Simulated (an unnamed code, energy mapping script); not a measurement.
## Spin model of NaNiO2 from collinear orders

Aim: the exchange couplings of NaNiO2 from the energies of a few collinear orders, and the ordering temperature that they give.

Method: HSE06; plane waves, collinear spin, no spin–orbit coupling, in the unnamed code.

This is a report of a sequence of runs, with most program output left out.

### 1. The structure

It takes space group C2/m (No. 12, monoclinic). Conventional cell: a = 5.330 Å, b = 2.860 Å, c = 5.590 Å, α = 90.00°, β = 110.50°, γ = 90.00°. Nearest to Na lie 6 O at 2.29 to 2.34 Å. Nearest to Ni lie 6 O at 1.95 to 2.17 Å. Nearest to O lie 3 Ni at 1.95 to 2.17 Å and 3 Na at 2.29 to 2.34 Å. Farther neighbours and most contacts between anions are not listed.

A hybrid functional removes part of the self-interaction of all shells with no element-specific parameter, at many times the cost.

### 2. Order 1: parallel, cell A of 8 atoms

The parallel order is the zero of energy for this cell and mesh.

Contents of input.yaml:

```yaml
crystal:
  lattice:
    - [2.665, -1.43, 0.0]
    - [-2.665, -4.29, 0.0]
    - [-0.707340739, 1.43, -5.235997538]
  atoms:
    - { symbol: Na, position: [0.25, 0.75, 0.5] }
    - { symbol: Na, position: [0.75, 0.25, 0.5] }
    - { symbol: Ni, position: [0.0, 0.0, 0.0], spin: 2.0 }
    - { symbol: Ni, position: [0.5, 0.5, 0.0], spin: 2.0 }
    - { symbol: O, position: [0.622, 0.861, 0.205] }
    - { symbol: O, position: [0.122, 0.361, 0.205] }
    - { symbol: O, position: [0.878, 0.639, 0.795] }
    - { symbol: O, position: [0.378, 0.139, 0.795] }
magnetization:
  spin_polarized: true
kpoints:
  mp_grid: { grid: [7, 4, 4] }
hamiltonian:
  xc: hse06
scf:
  occupations: { method: fermi_dirac, width: 0.05 }
output:
  eigenvalues: true
```

Launch:

```sh
$ dft run input.yaml --threads 4 --pin off --max-ram 8192MiB --backend cpu --events-out ev --progress --plain --runs-dir out
```

Run time: 2.7 min. Hardware: 4 threads of Arm Neoverse V2, shared host; peak memory 3.7 GiB; 10 min of CPU time.

Spin moment in the sphere by atom:

```csv
atom,spin moment in the sphere (μB)
Na1,0.001
Na2,0.001
Ni3,0.932
Ni4,0.932
O5,0.022
O6,0.022
O7,0.022
O8,0.022
```

The run ends ferromagnetic.

### 3. Run 2 (compensated +−; cell A, 8 atoms)

This order reverses 2 of the 2 neighbours at 2.86 Å and 2 of the 4 neighbours at 3.02 Å, counted for an average magnetic atom.

Edit input.yaml of step 2 so:

```diff
@@ -9,3 +9,3 @@
     - { symbol: Ni, position: [0.0, 0.0, 0.0], spin: 2.0 }
-    - { symbol: Ni, position: [0.5, 0.5, 0.0], spin: 2.0 }
+    - { symbol: Ni, position: [0.5, 0.5, 0.0], spin: -2.0 }
     - { symbol: O, position: [0.622, 0.861, 0.205] }
```

The job ended after 2.8 min (4 threads; peak memory 3.6 GiB; 10 min of CPU time).

Spin moment in the sphere by atom:

```csv
atom,spin moment in the sphere (μB)
Na1,0.000
Na2,0.000
Ni3,0.932
Ni4,-0.932
O5,0.085
O6,-0.085
O7,-0.085
O8,0.085
```

The run ends antiferromagnetic, 0.18 meV a magnetic atom above the parallel order of its cell.

### 4. Run 3 (parallel; cell B, 8 atoms)

The parallel order again, as the reference for this cell.

This run holds the same structure in another cell (a 3.024 → 2.860 Å, b 5.050 → 5.330 Å, c 5.474 → 5.590 Å, α 98.8 → 110.5°, β 103.7 → 90.0°, γ 93.6 → 90.0°).

input.yaml, the sections that differ from step 3:

```yaml
crystal:
  lattice:
    - [0.0, -2.86, 0.0]
    - [5.33, 0.0, 0.0]
    - [-1.957659261, 0.0, 5.235997538]
  atoms:
    - { symbol: Na, position: [0.0, 0.5, 0.5] }
    - { symbol: Na, position: [0.5, 0.0, 0.5] }
    - { symbol: Ni, position: [0.0, 0.0, 0.0], spin: 2.0 }
    - { symbol: Ni, position: [0.5, 0.5, 0.0], spin: 2.0 }
    - { symbol: O, position: [0.0, 0.278, 0.795] }
    - { symbol: O, position: [0.5, 0.778, 0.795] }
    - { symbol: O, position: [0.0, 0.722, 0.205] }
    - { symbol: O, position: [0.5, 0.222, 0.205] }
# magnetization, kpoints, hamiltonian, scf, output: as in step 3
```

Wall time 1.8 min (4 threads); peak memory 3 GiB.

The run ends ferromagnetic. For each magnetic atom its energy differs from the parallel run of the first cell by 0.16 meV, an error that one common reference would have brought in.

### 5. Order 4: compensated +−, cell B of 8 atoms

This order reverses 0 of the 2 neighbours at 2.86 Å and 4 of the 4 neighbours at 3.02 Å, counted for an average magnetic atom.

Edit input.yaml of step 4 so:

```diff
@@ -9,3 +9,3 @@
     - { symbol: Ni, position: [0.0, 0.0, 0.0], spin: 2.0 }
-    - { symbol: Ni, position: [0.5, 0.5, 0.0], spin: 2.0 }
+    - { symbol: Ni, position: [0.5, 0.5, 0.0], spin: -2.0 }
     - { symbol: O, position: [0.0, 0.278, 0.795] }
```

Run time: 1.9 min. Hardware: 4 threads; peak memory 2.9 GiB.

The run ends antiferromagnetic, 4.55 meV a magnetic atom below the parallel order of its cell.

### 6. The fit

Each energy difference is a sum of couplings weighted by the pairs that the order reverses. A few near shells are fitted to the differences by least squares. Energies are those extrapolated to zero occupation width, not the free energies F.

Energies from the parallel order of the same cell:

```csv
order,atoms,energy (meV a magnetic atom),moments (μB),moments kept as typed,"opposed neighbours at 2.86, 3.02 Å"
parallel in cell A,8,0.00,0.93,yes,"0, 0"
compensated +− in cell A,8,0.18,0.93,yes,"2, 2"
parallel in cell B,8,0.00,0.93,yes,"0, 0"
compensated +− in cell B,8,-4.55,0.96,yes,"0, 4"
```

The Heisenberg fit (each pair counts twice, positive J is ferromagnetic):

```csv
pair,distance (Å),neighbours,J (meV)
Ni–Ni,2.86,2,0.615
Ni–Ni,3.02,4,-0.569
```

These orders cannot tell some unfitted shells from fitted ones: the value at 2.86 Å holds J(2.86) + J(5.33) and the value at 3.02 Å holds J(3.02) + J(5.05) + J(5.47); other unfitted shells add to the values wholly or in part. No temperature is drawn.

Limits of this fit: open shells started apart.

### 7. Beside the first set of runs

The first set of orders, under PBE+U (6 eV), took 4.2 min of CPU time summed over its finished orders (seed run apart), these 34 min.

```csv
quantity,this set,first set
"J at 2.86 Å, meV",0.615,3.12
"J at 3.02 Å, meV",-0.569,-0.0520
```

The coupling that led in the first set goes from 3.12 to 0.615 meV.

### 8. What came out

```yaml
lowest_order_tried: compensated +− in cell B
largest_fitted_value_a_combination_of_shells_ni_ni_at_2p86_a: 0.615 meV
```

**Reading.** Of the orders tried, NaNiO2 prefers the order “compensated +− in cell B” under HSE06, with 0 of 2 neighbours at 2.86 Å and 4 of 4 neighbours at 3.02 Å opposed. How the layers stack magnetically is not fixed by these couplings. Orders that were not tried, spirals among them, may lie lower. The coupling at 2.86 Å is 0.20 times that of the first set, at 8.1 times the CPU time. The largest fitted value is 0.61 meV, at 2.86 Å. It is a combination of shells that these orders cannot split, so neither its size nor its sign can be laid on that pair alone. The orders also reverse pairs at 5.05, 5.33 and 5.47 Å, which are not fitted, so the fitted values hold their part too. No fitted order reverses the pairs at 5.59 and 5.72 Å, so their coupling is unknown and is set to zero in the model. 2 energy differences fix 2 couplings with none to spare, so the fit tests nothing. In the fitted orders moments change by up to 3.5 % against the parallel run of the same cell, so their size stays put. With a near shell that the orders cannot separate, no temperature is given. The fit is in doubt: open shells started apart. The couplings are then rough, the small ones most of all.

[Logs and program files are shortened in this print: banners, set-up blocks, solver, clock and traceback lines can be left out without a mark of their own.]

[Logs are printed without paths, hosts, clocks, repeated set-up lines and the standing remarks that a program may print on its own settings, such as how far it seeks lower states.]

[Hosts, paths, dates, database ids (printed as entryN), source tags and the programs' standing remarks are cut or masked in the printed files.]

[Where a cell is said to come from a database of computed structures, the database is the Materials Project.]
